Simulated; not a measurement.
## NaCl (Fm-3m): V_Na, q = −1

Aim: the structure, spin and electronic states of V_Na in NaCl (Fm-3m) with charge −1. The model is a cell of 54 host atoms with 1 Na taken out.

Method: plane-wave PAW DFT, PBEsol; relaxation and single points of a defect supercell at fixed charge in a uniform background.

## 1. The starting structure

The cell holds 53 atoms: 26 Na and 27 Cl. Its edges and angles: a = 11.883 Å, b = 11.883 Å, c = 11.883 Å, α = 60.0°, β = 60.0°, γ = 60.0°. It derives from NaCl (space group Fm-3m). Nearest the centre at fractional (0.667, 0.667, 0.333): Cl28 at 2.80 Å, Cl44 at 2.80 Å, Cl32 at 2.80 Å, Cl46 at 2.80 Å, Cl34 at 2.80 Å, Cl50 at 2.80 Å, Na35 at 3.96 Å, Na39 at 3.96 Å. The cell carries charge −1.

As a file:

```xyz
53
Lattice="0.0000 8.4029 8.4029 8.4029 0.0000 8.4029 8.4029 8.4029 0.0000" Properties=species:S:1:pos:R:3 pbc="T T T"
Na    0.0000    0.0000    0.0000
Cl    2.8010    2.8010    2.8010
Na    2.8010    2.8010    0.0000
Cl    5.6019    5.6019    2.8010
Na    5.6019    5.6019    0.0000
Cl    8.4029    8.4029    2.8010
Na    2.8010    0.0000    2.8010
Cl    5.6019    2.8010    5.6019
Na    5.6019    2.8010    2.8010
Cl    8.4029    5.6019    5.6019
Na    8.4029    5.6019    2.8010
Cl   11.2038    8.4029    5.6019
Na    5.6019    0.0000    5.6019
Cl    8.4029    2.8010    8.4029
Na    8.4029    2.8010    5.6019
Cl   11.2038    5.6019    8.4029
Na   11.2038    5.6019    5.6019
Cl   14.0048    8.4029    8.4029
Na    0.0000    2.8010    2.8010
Cl    2.8010    5.6019    5.6019
Na    2.8010    5.6019    2.8010
Cl    5.6019    8.4029    5.6019
Na    5.6019    8.4029    2.8010
Cl    8.4029   11.2038    5.6019
Na    2.8010    2.8010    5.6019
Cl    5.6019    5.6019    8.4029
Na    5.6019    5.6019    5.6019
Cl    8.4029    8.4029    8.4029
Na    8.4029    8.4029    5.6019
Cl   11.2038   11.2038    8.4029
Na    5.6019    2.8010    8.4029
Cl    8.4029    5.6019   11.2038
Na    8.4029    5.6019    8.4029
Cl   11.2038    8.4029   11.2038
Na   11.2038    8.4029    8.4029
Cl   14.0048   11.2038   11.2038
Na    0.0000    5.6019    5.6019
Cl    2.8010    8.4029    8.4029
Na    2.8010    8.4029    5.6019
Cl    5.6019   11.2038    8.4029
Na    5.6019   11.2038    5.6019
Cl    8.4029   14.0048    8.4029
Na    2.8010    5.6019    8.4029
Cl    5.6019    8.4029   11.2038
Na    5.6019    8.4029    8.4029
Cl    8.4029   11.2038   11.2038
Na    8.4029   11.2038    8.4029
Cl   11.2038   14.0048   11.2038
Na    5.6019    5.6019   11.2038
Cl    8.4029    8.4029   14.0048
Cl   11.2038   11.2038   14.0048
Na   11.2038   11.2038   11.2038
Cl   14.0048   14.0048   14.0048
```

Known beforehand: the electronic dielectric constant, 2.56, and the static one, 6.02, from a response run on this crystal (DFPT, PBEsol) at that run's own cell.

The cell's shortest repeat is 11.9 Å.

## 2. Relaxing the atoms, PBEsol

Random displacements of about 0.05 Å break the site symmetry at the start, so that the relaxation can reach a distorted minimum if there is one. Forces are taken at one point at (¼, ¼, ¼). The cell holds 1 electron more than the neutral one, with a uniform background that keeps it neutral on the whole.

The input, qm1.relax/input.yaml:

```yaml
crystal:
  lattice:
    - [0.0, 2.80096063, 2.80096063]
    - [2.80096063, 0.0, 2.80096063]
    - [2.80096063, 2.80096063, 0.0]
  atoms:
    - { symbol: Na, position: [0.0, 0.0, 0.0] }
    - { symbol: Cl, position: [0.5, 0.5, 0.5] }
  supercell: [3, 3, 3]
  defects: [{ vacancy: 50 }]
total_charge: -1
basis:
  ecutwfc: 420
  xc_grid: 2
hamiltonian:
  xc: pbesol
  pseudopotentials: { kind: paw, paw: { folder: soft_1 }, xc_functional: pbe }
kpoints:
  mp_grid: { grid: [1, 1, 1], shift: [0.25, 0.25, 0.25] }
scf:
  occupations: { method: fixed }
  max_iter: 60
output:
  forces: true
  charged_corrections: { epsilon: 2.56, static_epsilon: 6.02 }
relax:
  f_tol: 0.02
  max_steps: 80
  random_displacement: { amplitude: 0.05, seed: 6411 }
checkpoint:
  write: "../qm1.relax.run"
  compress: false
  write_wavefunctions: true
  write_every: 100000
```

Started as:

```
> dft run input.yaml --threads 4 --pin off --max-ram 15073MiB --backend cpu --events-out ev --progress --plain --runs-dir out
```

Numbers of over 12 decimals in the logs are rounded to 6 here.

The program printed:

```text
[... repeated set-up lines and file paths are left out, and long positions are rounded to six places ...]
Engine: dft, x86_64-unknown-linux-gnu
Pseudopotentials: kind: paw
Pseudopotential: Na, paw, valence charge 9, recommended cutoff 420 eV (normal), soft_1/Na.paw
Pseudopotential: Cl, paw, valence charge 7, recommended cutoff 420 eV (normal), soft_1/Cl.paw
Functional definition: PBEsol
  exchange = pbesol_x
  correlation = pbesol_c
Crystal: 53 atoms, lattice volume = 1186.628 Å³
Basis set: ecut = 420 eV, 23289 PW (Γ), exchange–correlation on 160×160×160 points (8 copies of the dense FFT grid, shifted against one another)
Bands: 265, of which v1, the nominal top of the filled ones, is band 212 counted from 1 (211 counted from 0)
Symmetry: 1 space group operations
k-points: 1
Non-local potential: Na, projectors of the file, l = 0: 3, l = 1: 2, l = 2: 1
Non-local potential: Cl, projectors of the file, l = 0: 2, l = 1: 2, l = 2: 1
PAW form: soft (Blöchl's): semilocal exchange-correlation on the pseudo side does not see the compensation charge
PAW frozen core: Na, regenerated for the run's functional, and the local potential with it (the file was generated under x = pbe(κ = 0.804, μ = 0.219515), c = pbe(β = 0.066725))
PAW frozen core: Cl, regenerated for the run's functional, and the local potential with it (the file was generated under x = pbe(κ = 0.804, μ = 0.219515), c = pbe(β = 0.066725))
PAW one-centre angular grid: Na, 110 points (default); XC on 64 Gauss nodes
PAW one-centre angular grid: Cl, 110 points (default); XC on 64 Gauss nodes
Initial density: superposition of atomic densities (chi_scale 0.1, normalization cell, long waves kept (reshape's long-wave potential 0.25 eV rms))
Initial wavefunctions: pseudopotential atomic-orbital guess
Functional: x = pbesol(κ = 0.804, μ = 0.123457), c = pbesol(β = 0.046)
SCF iter   1: F=—  HF=-67129.475218 eV  |F-HF|=—  |Δ(HF+E_count)|=         —  Δρ=6.95e-2  dr2=5.04e1  ethr=3.10e-3  ⟨swp⟩=6.0  Hψ=741  notcnv=0  defer=48
preconditioner: auto → Resta (q_TF=auto, 2.298 Å⁻¹)  ε∞=2.9  [insulator: Δε(μ)=3.540 eV  Ē_g=11.432 eV  n_scr=258 (ndim 8)  ℏωp=15.8 eV  f_vac=0.005  ε∞_Penn≈2.9]
SCF iter   2: F=—  HF=-67108.268801 eV  |F-HF|=—  |Δ(HF+E_count)|=    2.12e1  Δρ=2.19e-2  dr2=7.24e0  ethr=3.10e-3  ⟨swp⟩=3.0  Hψ=506  notcnv=0  defer=51
SCF iter   3: F=—  HF=-67105.360753 eV  |F-HF|=—  |Δ(HF+E_count)|=    2.91e0  Δρ=6.95e-3  dr2=7.84e-1  ethr=1.71e-3  ⟨swp⟩=3.0  Hψ=415  notcnv=0  defer=51
SCF iter   4: F=—  HF=-67105.131772 eV  |F-HF|=—  |Δ(HF+E_count)|=   2.29e-1  Δρ=1.09e-3  dr2=1.87e-2  ethr=1.85e-4  ⟨swp⟩=4.0  Hψ=436  notcnv=0  defer=51
SCF iter   5: F=—  HF=-67105.140659 eV  |F-HF|=—  |Δ(HF+E_count)|=   8.89e-3  Δρ=4.59e-4  dr2=1.96e-3  ethr=4.40e-6  ⟨swp⟩=3.0  Hψ=522  notcnv=0  defer=51
SCF iter   6: F=—  HF=-67105.142886 eV  |F-HF|=—  |Δ(HF+E_count)|=   2.23e-3  Δρ=7.53e-5  dr2=7.66e-5  ethr=4.63e-7  ⟨swp⟩=2.0  Hψ=453  notcnv=0  defer=51
SCF iter   7: F=—  HF=-67105.143030 eV  |F-HF|=—  |Δ(HF+E_count)|=   1.44e-4  Δρ=2.56e-5  dr2=1.36e-5  ethr=2.36e-9  ⟨swp⟩=5.0  Hψ=865  notcnv=0
SCF iter   8: F=-67105.143039 eV  HF=-67105.143038 eV  |F-HF|=1.32e-6  |Δ(HF+E_count)|=   7.47e-6  Δρ=7.05e-6  dr2=7.99e-7  ethr=2.36e-9  ⟨swp⟩=4.0  Hψ=774  notcnv=0
SCF 1 converged in 8 iterations: F = -67105.143039 eV  dr2 = 7.99e-7
  greatest PAW one-centre occupation: 0.999 electrons in one spin orbital (limit 2), on the Na atom at site 16 (counted from 0), in its partial waves of l = 0
relax step   1: F+E_penalty+E_count = -67105.14303917 eV  Δ(F+E_penalty+E_count) = +0.000e0 eV  max|allowed force component| = 4.125e-1 eV/Å  Δτ_max = 0.0000 Å  (8 SCF iters, dr2 threshold 1.00e-5 eV, accepted)
[... the SCF cycles and remarks between the steps are left out from here to the last step ...]
relax step   2: F+E_penalty+E_count = -67105.49791406 eV  Δ(F+E_penalty+E_count) = -3.549e-1 eV  max|allowed force component| = 1.172e-1 eV/Å  Δτ_max = 0.1980 Å  (6 SCF iters, dr2 threshold 1.06e-5 eV, accepted)
relax step   3: F+E_penalty+E_count = -67105.53785692 eV  Δ(F+E_penalty+E_count) = -3.994e-2 eV  max|allowed force component| = 5.654e-3 eV/Å  Δτ_max = 0.0584 Å  (7 SCF iters, dr2 threshold 8.58e-7 eV, accepted)
iter 1 solved again at ethr=7.16e-12 eV; its pass at ethr=3.10e-3 eV (dr2=3.03e-8 eV) is discarded
SCF iter   1: F=—  HF=-67105.537858 eV  |F-HF|=—  |Δ(HF+E_count)|=         —  Δρ=1.97e-6  dr2=3.16e-8  ethr=7.16e-12  ⟨swp⟩=3.0  Hψ=905  notcnv=0  defer=44
SCF iter   2: F=-67105.537857 eV  HF=-67105.537857 eV  |F-HF|=1.14e-8  |Δ(HF+E_count)|=   1.40e-6  Δρ=1.06e-6  dr2=1.20e-8  ethr=7.16e-12  ⟨swp⟩=5.0  Hψ=983  notcnv=0
SCF 4 converged in 2 iterations: F = -67105.537857 eV  dr2 = 1.20e-8
relax step   4: F+E_penalty+E_count = -67105.53785692 eV  Δ(F+E_penalty+E_count) = -1.630e-9 eV  max|allowed force component| = 5.652e-3 eV/Å  Δτ_max = 0.0000 Å  (2 SCF iters, accepted)
NSCF: frozen V_eff on 1 k-points
the search or the solves at the SCF's close seem to have found levels that the self-consistency loop had missed (the run counts 2). By its estimate they hold under 1e-12 electrons; where the run keeps them, the occupations were computed again with them
SCF converged after 2 iterations
Free energy (F): -67105.537857 eV
Harris-Foulkes:  -67105.537857 eV  (|F-HF|=1.14e-8)
Internal energy: -67105.537857 eV  (E = F + TS)
E sigma→0 (E₀):  -67105.537857 eV
Fermi energy:    1.107203 eV
--- Per-component energies (eV) ---
  E_band       = -6130.135064
  E_kinetic    = 7098.211838
  E_local      = -44330.986510  (includes V_loc(G=0)·N_el)
  E_nonlocal   = 8103.756968
  E_hartree    = 15008.015088
  E_xc         = -3845.029125
  E_vxc        = -4391.335978  (∫ρ·V_xc dr)
  E_paw        = -24696.818370  (= ΣΔE_a)
  E_vpaw       = -2625.813618  (= ΣTr[D̂ρ^β])
  E_aug_tail   = 0.003486  (compensation charges beyond the density's cutoff)
  E_ewald      = -24446.230940
  E_core_change = 3.539709  (= ΣΔE_core)
  E_smearing   = -0.000000  (= −TS)
  E_closure    = -0.000000  (closes the sum)
  E_deformation_potential = -10.017743  (in the stress; not in F)
  Σ components = -67105.537857   (vs F -67105.537857, Δ=0.00e0)
--- Forces (eV/Å), atoms counted from 1 ---
  atom   1  Na    -0.00071665    -0.00110952    -0.00423509
  atom   2  Cl    -0.00249041     0.00026207     0.00114346
  [... 25 atoms left out ...]
  atom  28  Cl    -0.00123590     0.00133130    -0.00053941
  [... 3 atoms left out ...]
  atom  32  Cl     0.00065205     0.00219956     0.00060759
  atom  33  Na    -0.00205373     0.00208306     0.00565174
  atom  34  Cl     0.00162059    -0.00058112    -0.00167582
  atom  35  Na    -0.00058852    -0.00036777     0.00093242
  [... 8 atoms left out ...]
  atom  44  Cl    -0.00144587     0.00073263     0.00196166
  [... 1 atom left out ...]
  atom  46  Cl     0.00108678     0.00063339    -0.00035317
  atom  47  Na     0.00078826     0.00042169    -0.00020278
  [... 2 atoms left out ...]
  atom  50  Cl     0.00070236     0.00023958     0.00059280
  [... 1 atom left out ...]
  atom  52  Na    -0.00374945    -0.00124445    -0.00117316
  [... 1 atom left out ...]
  max |Σ_I F_I| component: 2.56e-5 eV/Å
--- Charged-cell corrections in eV (Makov–Payne, q = -1.000 e, ε = 6.020) ---
  F (periodic)     = -67105.537857  (uncorrected; the corrections below are reported, never added to it)
  E_corr1          = +0.326282  (monopole, q²α_M/2εL)
  F Makov-Payne    = -67105.211575  (F + E_corr1; no measured alignment; for a localised charge, not one spread in a band: unchecked)
  no potential alignment in this run, which stands beside a crystal: run the host's input off dft write-host-input, and read the two finished runs by dft place-levels (neither reads a slab, a wire or a sheet, whose cell leaves a vacuum)
--- Band table (eV) ---
  k-point 0: bands = ["-47.6770", "-47.6768", "-47.6766", "-47.6766", [... 257 left out ...] "10.8858", "10.8866", "10.8913", "10.9378"]
--- Relaxed structure (4 steps of the walk, 4 accepted, 0 SCFs on fresh bases) ---
  F+E_penalty+E_count = -67105.53785692 eV   max|allowed force component| = 5.652e-3 eV/Å
  atoms:
    - { symbol: Na, position: [0.000441, 0.000477, 0.000257] }
    - { symbol: Cl, position: [0.166906, 0.167090, 0.168197] }
    [... 25 atoms left out ...]
    - { symbol: Cl, position: [0.493071, 0.493391, 0.507357] }
    [... 3 atoms left out ...]
    - { symbol: Cl, position: [0.492904, 0.840837, 0.159927] }
    - { symbol: Na, position: [0.339821, 0.667028, 0.333844] }
    - { symbol: Cl, position: [0.493478, 0.840717, 0.507322] }
    - { symbol: Na, position: [0.340372, 0.666964, 0.660357] }
    [... 8 atoms left out ...]
    - { symbol: Cl, position: [0.840677, 0.493287, 0.160091] }
    [... 1 atom left out ...]
    - { symbol: Cl, position: [0.840755, 0.493329, 0.507314] }
    - { symbol: Na, position: [0.667015, 0.340410, 0.660179] }
    [... 2 atoms left out ...]
    - { symbol: Cl, position: [0.840767, 0.840728, 0.159777] }
    [... 1 atom left out ...]
    - { symbol: Na, position: [0.667019, 0.667108, 0.660445] }
    [... 1 atom left out ...]
```

It took 34 s on 4 threads of Intel Xeon Platinum 8559C (Emerald Rapids), shared host; peak memory 2 GiB.

Relaxation path:

```
step  energy less that of the first step (eV)  largest force component (eV/Å)
   1                                   0.0000                          0.4125
   2                                  -0.3549                          0.1172
   3                                  -0.3948                          0.0057
   4                                  -0.3948                          0.0057
```

The atoms that moved most (Å, from the sites as typed, ahead of the random displacement, the mean shift of all atoms taken out):

```
atom      dx      dy      dz  length
Cl32   0.001  -0.122  -0.002   0.122
Cl28   0.001  -0.002  -0.119   0.119
Cl50  -0.001  -0.001   0.119   0.119
Cl46   0.000   0.118   0.001   0.118
Cl34   0.118   0.001   0.002   0.118
Cl44  -0.117   0.001   0.000   0.117
Na49   0.057   0.057  -0.001   0.081
Na47  -0.001  -0.057   0.057   0.081
```

The largest force component ends at 0.0057 eV/Å, within the tolerance of 0.02 eV/Å. The energy fell by 0.39 eV, counted from the randomly displaced start.

The atoms nearest to the centre after the run:

```
atom  distance (Å)
Cl44         2.913
Cl28         2.915
Cl32         2.917
Cl34         2.925
Cl46         2.925
Cl50         2.926
Na49         3.873
Na45         3.873
Na33         3.879
Na47         3.881
Na35         3.882
Na37         3.882
Na21         3.882
Na13         3.885
 Na9         3.885
Na15         3.890
```

(Part 1 of 2 ends here.)

[Logs are printed without paths, hosts, clocks, repeated set-up lines and the standing remarks that a program may print on its own settings, such as how far it seeks lower states.]

[Hosts, paths, dates, database ids (printed as entryN), source tags and the programs' standing remarks are cut or masked in the printed files.]

[A defect's name tells the site on which it was built; relaxed atoms can leave that site.]

[For some hosts the program warned that the k-mesh of the response run may be too coarse for force constants and the static dielectric constant; such warnings are not shown here.]
